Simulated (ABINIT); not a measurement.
# LiH (Fm-3m): G0W0 in ABINIT against the exchange cutoff, part 2 of 2

Wanted: the cheapest exchange cutoff that holds the gap of LiH (Fm-3m).

ABINIT 10.8.3; PBE and many-body steps on it, plane waves. Known limits of the many-body steps: not at the basis limit.

So far. Step 2 (Screening, 8×8×8 mesh, 79 bands, screening to 261.2 eV): Local fields lower ε∞ by 9 %.

The database entry behind the starting cell differs from later determinations by our own check (the deuteride, about 0.2 % short), so it need not match the best structure at ambient conditions.

**5. 13.2 Ha**

Level of this step: G0W0 on PBE, plane waves, norm-conserving pseudopotentials (ABINIT).

The self-energy is evaluated for the states that the input lists, and the levels follow from it, in one-shot runs by the linearised quasiparticle equation.

run.abi reads:

```
acell 3*1.0 Angstrom
rprim 
  -0.000000000000 2.036750000000 2.036750000000
  2.036750000000 -0.000000000000 2.036750000000
  2.036750000000 2.036750000000 -0.000000000000
ntypat 2
znucl 3 1
natom 2
typat 1 2
xred 
  0.000000000000 0.000000000000 0.000000000000
  0.500000000000 0.500000000000 0.500000000000
pp_dirpath "pseudos"
pseudos "Li.upf, H.upf"
ecut 33
ngkpt 8 8 8
nshiftk 1
shiftk 0 0 0
kptopt 1
chksymbreak 0
istwfk *1
occopt 1
irdwfk 1
optdriver 4
nband 79
gwcalctyp 0
ecutsigx 13.2
symsigma 1
nkptgw 2
kptgw 
  0.5000000000 0.5000000000 0.0000000000
  0.0000000000 0.0000000000 0.0000000000
bdgw 
  1 5
  1 6
ecuteps 9.6
irdscr 1
ppmodel 1
indata_prefix "in"
outdata_prefix "out"
tmpdata_prefix "tmp"
```

Command:

```
OMP_NUM_THREADS=1 mpirun -n 4 abinit run.abi > log
```

What it wrote:

```text
.Version 10.8.3 of ABINIT. v10.8.2 released Aug 2026.

 Symmetries : space group Fm -3 m (#225); Bravais cF (face-center cubic)
[... echo of the input left out ...]
== DATASET  1 ==================================================================
-   mpi_nproc: 4, omp_nthreads: 1 (-1 if OMP is not activated)

--- !DatasetInfo
iteration_state: {dtset: 1, }
dimensions: {natom: 2, nkpt: 29, mband: 79, nsppol: 1, nspinor: 1, nspden: 1, mpw: 1056, }
cutoff_energies: {ecut:  33.0, pawecutdg:  -1.0, }
[...]
Band     E0 <VxcDFT>   SigX SigC(E0)      Z dSigC/dE  Sig(E)    E-E0       E
[...]
5  17.057  -8.964  -2.421  -5.393   0.720  -0.389  -8.136   0.828  17.885
        6  17.057  -8.964  -2.421  -5.393   0.720  -0.389  -8.136   0.828  17.885

== END DATASET(S) ==============================================================
================================================================================

 -outvars: echo values of variables after computation  --------
           etotal      0.0000000000E+00
            nband          79
             nkpt          29
          spgroup         225
 [... the other variables as echoed above ...]

 Calculation completed.
```

Run time: 16 s. Hardware: 4 MPI ranks of AMD EPYC 7R43, shared host; peak memory 1.2 GiB.

This step gave:

- G0W0 gap on the points computed: 4.951 eV
- starting gap on the mesh: 3.022 eV
- k of the valence top: 0.5, 0.5, 0
- k of the conduction bottom: 0.5, 0.5, 0
- least direct G0W0 gap on the computed points: 4.951 eV

The gap on the mesh goes from 3.02 eV to 4.95 eV, a correction of +1.93 eV.

**6. 23.1 Ha**

run.abi, as its differences from that of step 5:

```diff
@@ -26,3 +26,3 @@
 gwcalctyp 0
-ecutsigx 13.2
+ecutsigx 23.1
 symsigma 1
```

What it wrote:

```text
.Version 10.8.3 of ABINIT. v10.8.2 released Aug 2026.

 Symmetries : space group Fm -3 m (#225); Bravais cF (face-center cubic)
[... echo of the input left out ...]
== DATASET  1 ==================================================================
-   mpi_nproc: 4, omp_nthreads: 1 (-1 if OMP is not activated)

--- !DatasetInfo
iteration_state: {dtset: 1, }
dimensions: {natom: 2, nkpt: 29, mband: 79, nsppol: 1, nspinor: 1, nspden: 1, mpw: 1056, }
cutoff_energies: {ecut:  33.0, pawecutdg:  -1.0, }
[...]
Band     E0 <VxcDFT>   SigX SigC(E0)      Z dSigC/dE  Sig(E)    E-E0       E
[...]
5  17.057  -8.964  -2.437  -5.393   0.720  -0.389  -8.147   0.817  17.873
        6  17.057  -8.964  -2.437  -5.393   0.720  -0.389  -8.147   0.817  17.873

== END DATASET(S) ==============================================================
================================================================================

 -outvars: echo values of variables after computation  --------
           etotal      0.0000000000E+00
            nband          79
             nkpt          29
          spgroup         225
 [... the other variables as echoed above ...]

 Calculation completed.
```

The job ended after 16 s (4 MPI ranks; peak memory 1.2 GiB).

This step gave:

```
G0W0 gap on the points computed              : 4.954 eV
starting gap on the mesh                     : 3.022 eV
k of the valence top                         : 0.5, 0.5, 0
k of the conduction bottom                   : 0.5, 0.5, 0
least direct G0W0 gap on the computed points : 4.954 eV
```

Against the run before, the gap moves by +0.003 eV.

**7. 33 Ha**

run.abi, as its differences from that of step 6:

```diff
@@ -26,3 +26,3 @@
 gwcalctyp 0
-ecutsigx 23.1
+ecutsigx 33
 symsigma 1
```

What it wrote:

```text
.Version 10.8.3 of ABINIT. v10.8.2 released Aug 2026.

 Symmetries : space group Fm -3 m (#225); Bravais cF (face-center cubic)
[... echo of the input left out ...]
== DATASET  1 ==================================================================
-   mpi_nproc: 4, omp_nthreads: 1 (-1 if OMP is not activated)

--- !DatasetInfo
iteration_state: {dtset: 1, }
dimensions: {natom: 2, nkpt: 29, mband: 79, nsppol: 1, nspinor: 1, nspden: 1, mpw: 1056, }
cutoff_energies: {ecut:  33.0, pawecutdg:  -1.0, }
[...]
Band     E0 <VxcDFT>   SigX SigC(E0)      Z dSigC/dE  Sig(E)    E-E0       E
[...]
5  17.057  -8.964  -2.438  -5.393   0.720  -0.389  -8.148   0.816  17.872
        6  17.057  -8.964  -2.438  -5.393   0.720  -0.389  -8.148   0.816  17.872

== END DATASET(S) ==============================================================
================================================================================

 -outvars: echo values of variables after computation  --------
           etotal      0.0000000000E+00
            nband          79
             nkpt          29
          spgroup         225
 [... the other variables as echoed above ...]

 Calculation completed.
```

Wall time 16 s (4 MPI ranks); peak memory 1.1 GiB.

This step gave:

- G0W0 gap on the points computed: 4.955 eV
- starting gap on the mesh: 3.022 eV
- k of the valence top: 0.5, 0.5, 0
- k of the conduction bottom: 0.5, 0.5, 0
- least direct G0W0 gap on the computed points: 4.955 eV

Against the run before, the gap moves by +0.001 eV.

**8. The runs together**

Times are wall times on 4 MPI ranks of AMD EPYC 7R43, shared host, good to a factor of about two. A run's time includes the screening step that it read.

```csv
run,mesh,bands,screening cutoff (eV),DFT gap (eV),gap on the mesh (eV),direct (eV),ε∞ used,time
3.3 Ha,8×8×8,79,261.2,3.022,4.615,4.615,4.01,63 s
6.6 Ha,8×8×8,79,261.2,3.022,4.890,4.890,4.01,67 s
13.2 Ha,8×8×8,79,261.2,3.022,4.951,4.951,4.01,76 s
23.1 Ha,8×8×8,79,261.2,3.022,4.954,4.954,4.01,76 s
33 Ha,8×8×8,79,261.2,3.022,4.955,4.955,4.01,76 s
```

**9. What came out**

- 3.3 Ha: 4.615 eV
- 6.6 Ha: 4.890 eV
- 13.2 Ha: 4.951 eV
- 23.1 Ha: 4.954 eV
- 33 Ha: 4.955 eV
- known limits: not at the basis limit

In words: The setting moved: exchange cutoff. From 3.3 Ha to 33 Ha the gap moves by +0.34 eV. It holds to 0.03 eV from 13.2 Ha on. Bands and screening cutoff are coupled, so a series along one setting does not show full convergence. Below the screening cutoff the correlation part is cut too. Bands and cutoff are finite, so the gap is not at the basis limit. The miss can reach some tenths of an eV and take either sign; the mesh is an error of its own. In the G0W0 runs levels were corrected at 2 k points alone, so a gap called «on the mesh» is the least over those, and an edge elsewhere would be missed.

[Paths, hosts, dates, memory and timing lines, banners, echoed tables and standing remarks are left out of the program output.]

[Logs are printed without paths, hosts, clocks, repeated set-up lines and the standing remarks that a program may print on its own settings, such as how far it seeks lower states.]

[Runs of the session that timed out or met a known fault of the program may be left out.]

[Hosts, paths, dates, database ids (printed as entryN), source tags and the programs' standing remarks are cut or masked in the printed files.]

[G0W0 gaps are taken among the corrected bands and points alone; a level outside them can change the order at an edge.]

[Where the unnamed code stands beside ABINIT at settings called matched, ABINIT's density can come from a denser mesh and the files from another edition; pairs whose starting gaps differed by over 0.03 eV were left out, so agreement reads better than it is.]
